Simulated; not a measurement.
# Ewald energy of fcc nickel with an 18-electron pseudo-ion, estimated by the ion-sphere model

A plane-wave calculation of nickel lists, among its energy terms, an Ewald energy of the ions. It depends only on the ionic charge, the lattice and the volume, so a hand estimate can expose a wrong valence, a wrong cell or a confusion of units. The questions here are how large the term is for fcc nickel, and how strongly it pulls the crystal together.

## Point ions in a uniform background

In a periodic crystal the ion-ion, ion-electron and electron-electron energies each diverge in their G = 0 Fourier component. A plane-wave code drops these components. For the ions, this amounts to placing point charges $Ze$ in a uniform background of opposite charge.

The ion-sphere model replaces the Wigner-Seitz cell around each ion by a sphere of the same volume $V_a$:

$$r_s=\left(\frac{3V_a}{4\pi}\right)^{1/3}$$

The sphere holds one ion and background charge $-Ze$. It is neutral and spherically symmetric, so it has no field outside itself, and its interaction with the other spheres is neglected. Two energies remain. The potential at the centre of a uniformly charged sphere gives the attraction $E_1$, and assembling the background charge shell by shell gives the self-energy $E_2$:

$$E_1=-\frac{3}{2}\,\frac{Z^2e^2}{4\pi\varepsilon_0 r_s},\qquad E_2=+\frac{3}{5}\,\frac{Z^2e^2}{4\pi\varepsilon_0 r_s}$$

$$E=E_1+E_2=-\frac{9}{10}\,\frac{Z^2e^2}{4\pi\varepsilon_0 r_s}$$

## Inputs

| quantity | symbol | value | unit | origin |
| --- | --- | --- | --- | --- |
| volume an atom | $V_a$ | 10.384 | Å³ | computed [1] |
| valence charge of the Ni pseudo-ion | $Z$ | 18 | e | property of the data set used in the run |

[1] Computed: unnamed code, plane-wave PAW DFT, PBEsol; relaxation of a reference phase for chemical potentials.

Constants: $e^2/4\pi\varepsilon_0$ = 14.4 eV Å; 160.22 GPa per eV/Å³.

The volume is a computed one, from the relaxation listed below. The functional, the k mesh and the cutoff affect the Ewald term only through this volume.

The runs behind the computed values (settings):

| task | program | k mesh | cutoff | occupations | volume an atom (Å³) |
| --- | --- | --- | --- | --- | --- |
| relaxation | unnamed code | 19×19×19 | 420 eV | fermi-dirac 0.05 eV | 10.384 |

The charge of 18 e means that the 3s and 3p electrons are treated as valence along with 3d and 4s.

## The numbers

The radius of the sphere is

$$r_s=\left(\frac{3\times10.384\ \text{Å}^3}{4\pi}\right)^{1/3}=1.3534\ \text{Å}$$

The attraction of the ion to its background is

$$E_1=-1.5\times\frac{18^2\times14.4\ \text{eV Å}}{1.3534\ \text{Å}}=-5171.0\ \text{eV}$$

The self-energy of the background is

$$E_2=0.6\times\frac{18^2\times14.4\ \text{eV Å}}{1.3534\ \text{Å}}=2068.4\ \text{eV}$$

Their sum is the electrostatic energy an atom:

$$E=-5171.0\ \text{eV}+2068.4\ \text{eV}=-3102.6\ \text{eV}$$

At fixed $Z$ the energy varies as $V_a^{-1/3}$, so the pressure follows from one derivative:

$$P=-\frac{dE}{dV_a}=\frac{E}{3V_a}$$

$$P=\frac{-3102.6\ \text{eV}}{3\times10.384\ \text{Å}^3}\times160.22\ \frac{\text{GPa}}{\text{eV/Å}^3}=-15960\ \text{GPa}$$

The negative sign means that this term pulls the crystal inward, with about 16 TPa. In a relaxed crystal the total pressure is close to zero, so the remaining terms, the kinetic energy of the electrons among them, must push outward almost equally hard.

## Which way the model errs

Spheres of the atomic volume cannot fill space without overlapping. In the fcc lattice $r_s$ exceeds half the nearest-neighbour distance by about a tenth, so neighbouring spheres do interact. The sign of the resulting error can be shown.

Spread each ion uniformly over a ball of radius $r_s$. The balls and the background together form a neutral charge distribution, whose field energy cannot be negative. Now shrink the balls back to points, counting energies in units of $Z^2e^2/4\pi\varepsilon_0r_s$:

- The self-energies of the balls, which do not belong to the Ewald energy, are removed: $-3/5$ an ion.
- The attraction to the background inside the ball changes from $-6/5$ to $-3/2$, a further $-3/10$. Background farther out sees no difference.
- The repulsion between ions is unchanged where balls are separate and rises where they overlap.

The energy of the point ions therefore cannot lie below $-(3/5+3/10)=-9/10$. The ion-sphere value is a lower bound, and the exact lattice sum must be less negative.

The size of the gap is not derived here. For close-packed lattices it is known to be roughly half a per cent, which is about 15 eV in this case. Because the exact energy has the same volume dependence, the pressure carries the same relative error, somewhat under 100 GPa.

## What the inputs contribute

The Ewald sum of the run uses the same charge and the same volume, so neither adds to the error of the prediction. Rounding in the printed inputs and in $r_s$ amounts to a few tenths of an electronvolt.

At another volume the energy would be different. The cell from which the relaxation started was about 5 % larger than the relaxed one; at that volume the energy would be less negative by just under 2 %, or about 50 eV.

The energy also goes as $Z^2$. A data set with only ten valence electrons would give about 0.3 of the present value at the same volume. The term thus measures how the atom was divided into core and valence, and is not a cohesive energy of nickel.

The prediction applies to the pure point-charge sum. A pseudopotential departs from $-Ze^2/4\pi\varepsilon_0r$ near the nucleus, which leaves a finite G = 0 remainder in the total energy. That remainder is not part of the point-charge sum and lies outside this model.

## Committed value

The electrostatic energy is committed at **−3102.6 eV an atom, with an error bar of +20 eV upward and 1 eV downward**. The upward side covers the overlap of the spheres with a small margin; the downward side covers only rounding, since the model gives a lower bound. The central value is left at the bound because the half per cent was recalled and not worked out, and the Ewald sum is expected some 15 eV above it.

## The bar held, with help from a recalled figure

| quantity | by hand | reference | unit | hand value less reference |
| --- | --- | --- | --- | --- |
| electrostatic energy an atom, against the Ewald sum of the run | −3102.6 | −3088.3 (a) | eV | −14 (−0.5 %) |

(a) Full calculation, as in [1].

The Ewald sum lies 14 eV above the estimate, inside the bar of 20 eV and on the side that the lower bound (the Lieb-Narnhofer bound) requires. But the width of the bar came from the recalled half per cent for close-packed lattices, which already held the size of the miss. The derivation itself predicted only the sign. Committing to the bound while expecting the answer some 15 eV higher was also a poor choice of central value.

The cause is the replacement of the fcc cell by a sphere. Charge and volume are common to both values, and rounding accounts for a few tenths of an electronvolt at most. The miss is small because the fcc cell is nearly spherical.

The earlier remark on pressure needs correcting. It singled out the kinetic energy as a counterweight, but most of the inward pressure is cancelled by the Hartree and ion-electron terms. Electrons gathered around their ion make a nearly neutral atom, whose total electrostatic energy depends far less on volume than the Ewald term alone. Kinetic and exchange-correlation energies balance the rest.

## Where the formula holds

The formula needs ions of one kind, each in a compact cell. It gives every such lattice the same energy at a given volume, and its error here is far larger than the energy differences between crystal structures. Comparing structures therefore takes the exact lattice sum, as in this run, whose starting structure came from the Crystallography Open Database. The sum over actual positions is also needed for alloys, strongly elongated cells, and slabs or clusters surrounded by vacuum.

Heat matters through the ions' displacements. The uniform sphere pulls a displaced ion back with a force proportional to the displacement, so the energy rises as its square. For real point ions in a rigid background, the formula remains a good first approximation, even in the liquid, while $Z^2e^2/4\pi\varepsilon_0r_s$ is much larger than $k_BT$. When the two are comparable, the ions no longer keep apart and their correlations must be computed; at much higher temperature or lower density, Debye-Hückel screening takes over.

Such a background is nearly realised in very dense matter with degenerate electrons. In ordinary nickel it is a bookkeeping device, and only the sum with the Hartree and ion-electron terms is free of the G = 0 convention.

Measured cost: 41 s on 1 thread of Arm Neoverse V2, shared host (cell relaxation, PBEsol, spin-polarised, Ni, 1 atom, k-mesh 19×19×19, cutoff 420 eV).
